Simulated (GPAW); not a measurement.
Planning a run of GPAW 26.7.0 on MgS (P6_3mc). The input:

```python
import json
import numpy as np
from gpaw.mpi import world
from gpaw.response.g0w0 import G0W0

gw = G0W0('full.gpw',
    filename='gw',
    kpts=[0],
    bands=(14, 18),
    ecut=78,
    nbands=141,
    integrate_gamma='WS',
    frequencies={'type': 'nonlinear', 'domega0': 0.1, 'omega2': 15.0},
    eta=0.1,
    nblocksmax=True)
gw.calculate()
res = {mode: {k: v for k, v in r.items() if k != 'sigma_eskwn'}
       for mode, r in gw.all_results.items()}

if world.rank == 0:
    with open('result.json', 'w') as f:
        json.dump(res, f, default=lambda x: x.tolist())
```

```sh
mpirun -n 4 gpaw python run.py
```

The stored states that it reads are on a 3×3×2 mesh. Symmetry: P6_3mc, No. 186, hexagonal system. Conventional cell: a = 4.035 Å, b = 4.035 Å, c = 6.432 Å, α = 90.00°, β = 90.00°, γ = 120.00°. Nearest to Mg lie 4 S at 2.45 to 2.47 Å. Nearest to S lie 4 Mg at 2.45 to 2.47 Å. Farther neighbours and most contacts between anions are not listed.

Question: How long will it take on 4 MPI ranks of Arm Neoverse V1, shared host, and how much memory?

It took 37 s; on shared hardware allow 18 s to 73 s. Peak host memory was 1.4 GiB.

The screening grows as filled bands × empty bands × pairs of k points, times the square of the screening basis for the matrix.

[Paths, hosts, dates, memory and timing lines, banners, echoed tables and standing remarks are left out of the program output.]

[Logs are printed without paths, hosts, clocks, repeated set-up lines and the standing remarks that a program may print on its own settings, such as how far it seeks lower states.]

[Runs of the session that timed out or met a known fault of the program may be left out.]

[Hosts, paths, dates, database ids (printed as entryN), source tags and the programs' standing remarks are cut or masked in the printed files.]
